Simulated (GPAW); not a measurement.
# Cost against accuracy in the optics of MoSe2, part 2 of 2

Aim: to see which settings the spectrum of MoSe2 depends on, and what each costs. The cell comes from an older database entry, whose edges can differ from later determinations, mostly by under a per cent.

GPAW 26.7.0; DFT, PBE, plane-wave PAW (GPAW data sets), scalar-relativistic, RPA, optical limit.

So far. Step 5 (ALDA kernel): ε∞ goes from 12.1 to 12.5 and the main peak goes from 2.80 to 2.78 eV, at 1.4 times the base run's time. Step 6 (ALDA kernel with scissors of 0.5 eV): ε∞ goes from 12.1 to 11.1 and the main peak goes from 2.80 to 3.28 eV, at 1.3 times the base run's time. Kernel and scissors change together here, so their effects are mixed.

The database entry behind the starting cell has ideal inner coordinates that were not refined, so it need not match the best structure at ambient conditions.

### Step 7. ALDA kernel with scissors of 1 eV

Level of this step: DFT, PBE, plane-wave PAW (GPAW data sets), scalar-relativistic, linear-response TDDFT with the ALDA kernel, optical limit (GPAW).

The input, df.py:

```python
from gpaw.response.df import DielectricFunction

df = DielectricFunction('full.gpw', frequencies={'type': 'nonlinear', 'domega0': 0.03, 'omega2': 8},
                        ecut=70,
                        eta=0.12,
                        nbands=90,
                        eshift=1,
                        txt='df.txt')
for direction in ['x', 'z']:
    df.get_dielectric_function(xc='ALDA', direction=direction, filename=f'df_{direction}.csv')
```

Command:

```
$ OMP_NUM_THREADS=1 python df.py
```

Numbers of over 12 decimals in the logs are rounded to 6 here.

Output:

```text
Using integrator: PointIntegrator
NonLinearFrequencyDescriptor(from 0.000 to 92.916 eV, 534 points)
Nonperiodic BCs:  [False False False]
Using integrator: PointIntegrator
NonLinearFrequencyDescriptor(from 0.000 to 92.916 eV, 534 points)
Nonperiodic BCs:  [False False False]

Calculating chi0 body with:
    Ground state adapter containing:
    Number of spins: 1
    Number of kpoints: 432
    Number of irreducible kpoints: 50
    Number of completely occupied states: 26
    Number of partially occupied states: 26

    Linear response parametrization:
    q_c: [0.0, 0.0, 0.0]
[...]
Calculating chi0 optical extensions with:
    Ground state adapter containing:
    Number of spins: 1
    Number of kpoints: 432
    Number of irreducible kpoints: 50
    Number of completely occupied states: 26
    Number of partially occupied states: 26

    Linear response parametrization:
    Number of frequency points: 534
    Planewave cutoff: 70.0
    Number of bands: 90
    Number of planewaves: 149
    Broadening (eta): 0.12
Integrating chi0 head and wings.

Symmetries of q_c:
    Direct symmetries (Uq -> q): 12
    Indirect symmetries (TUq -> q): 0
In total 12 allowed symmetries.

50 groups of equivalent kpoints. 88.425926% reduction.

Integral kind: spectral function wings
```

Run time: 3.5 min. Hardware: 1 thread of Arm Neoverse N1, shared host; peak memory 1.8 GiB.

This step gave:

- electronic dielectric constant ε∞, mean over x, y and z (by symmetry where fewer were run): 10.02
- main peak of Im epsilon, first axis: 3.779 eV

The runs together, line E ∥ x. The Im ε, E ∥ x by photon energy; read off at these points:

```
photon energy (eV)  base run  ALDA kernel with scissors of 1 eV
             0.000         0                                  0
             0.250    0.0952                             0.0366
             0.500     0.206                             0.0755
             0.750     0.360                              0.119
             1.000     0.639                              0.172
             1.250      1.55                              0.239
             1.500      3.48                              0.332
             1.750      5.52                              0.479
             2.000      7.25                              0.767
             2.250      11.4                               1.76
             2.500      18.4                               3.84
             2.750      22.6                               6.24
             2.819      22.8                               7.83
             3.000      20.5                               8.01
             3.250      18.7                               12.9
             3.500      15.5                               19.6
             3.750      15.9                               23.6
             4.000      13.2                               20.5
             4.250      13.5                               17.9
             4.500      12.8                               15.2
             4.750      10.2                               15.9
             5.000      9.95                               13.4
             5.250      8.79                               14.1
             5.500      7.67                               13.3
             5.750      7.14                               10.7
             6.000      7.06                               10.4
             6.250      7.06                               9.10
             6.500      5.45                               7.94
             6.750      4.78                               7.45
             7.000      3.67                               7.23
             7.250      3.83                               6.86
             7.500      3.15                               5.25
             7.750      2.51                               4.71
             8.000      2.17                               3.66
             8.250      2.19                               3.77
             8.500      2.60                               3.04
             8.750      2.82                               2.43
             9.000      3.01                               2.15
             9.250      3.54                               2.20
             9.500      3.99                               2.67
             9.750      4.25                               2.95
            10.000      4.48                               3.20
            10.096      4.57                               3.34
            10.250      3.91                               3.80
            10.500      3.92                               4.25
            10.750      4.24                               4.49
            11.000      4.04                               4.72
            11.250      2.93                               3.98
            11.500      2.95                               4.11
            11.750      2.68                               4.39
            12.000      2.48                               4.12
            12.250      2.10                               2.97
            12.500      1.95                               3.05
            12.750      2.43                               2.72
            13.000      2.21                               2.50
            13.250      1.81                               2.12
            13.500      1.53                               2.02
            13.750      1.53                               2.47
```

ε∞ goes from 12.1 to 10.0 and the main peak goes from 2.80 to 3.78 eV, at 1.3 times the base run's time. Kernel and scissors change together here, so their effects are mixed.

### Step 8. The ladder

Times are for 1 thread of Arm Neoverse N1, shared host. Results by setting:

```
no.                                  run  electronic dielectric constant ε∞, mean over x, y and z (by symmetry where fewer were run)  main peak of Im epsilon, first axis (eV)     time  memory (GiB)
  1             dielectric function, RPA                                                                                       12.08                                     2.800  2.7 min          0.82
  2                     scissors of 2 eV                                                                                       8.329                                     4.797  2.7 min          0.82
  3                     scissors of 3 eV                                                                                       7.343                                     5.802  2.7 min          0.82
  4                          ALDA kernel                                                                                       12.48                                     2.778  3.6 min           1.8
  5  ALDA kernel with scissors of 0.5 eV                                                                                       11.08                                     3.278  3.5 min           1.8
  6    ALDA kernel with scissors of 1 eV                                                                                       10.02                                     3.779  3.5 min           1.8
```

### Step 9. Results

```yaml
electronic_dielectric_constant_eps_infinity_mean_over_x_y_and_z_by_symmetry_where_fewer_were_run_rpa: 12.1
main_peak_of_im_epsilon_first_axis: 2.80 eV
```

What this shows: ε∞ moves most in “scissors of 3 eV” (-39 %), “scissors of 2 eV” (-31 %) and “ALDA kernel with scissors of 1 eV” (-17 %). Local fields change the static value along x from 15.75 to 14.82 (-6 %). Across the runs of step 8 the electronic dielectric constant ε∞, mean over x, y and z (by symmetry where fewer were run) runs from 7.34 (scissors of 3 eV) to 12.5 (ALDA kernel). In the base spectrum excitons and phonon-assisted transitions are missing; PBE gaps are as a rule too small, which pulls the onset down and ε∞ up. The sum runs over mesh points, so small or evenly spaced maxima can still be ripples of the mesh. In this version of GPAW the matrix elements of the optical limit are incomplete, which can lower ε − 1 by up to a tenth where first-row anions or d states rule, and shift it by more in d metals.

[Machine, clock and banner lines and Python warnings are left out of the logs.]

[Logs are printed without paths, hosts, clocks, repeated set-up lines and the standing remarks that a program may print on its own settings, such as how far it seeks lower states.]

[Hosts, paths, dates, database ids (printed as entryN), source tags and the programs' standing remarks are cut or masked in the printed files.]
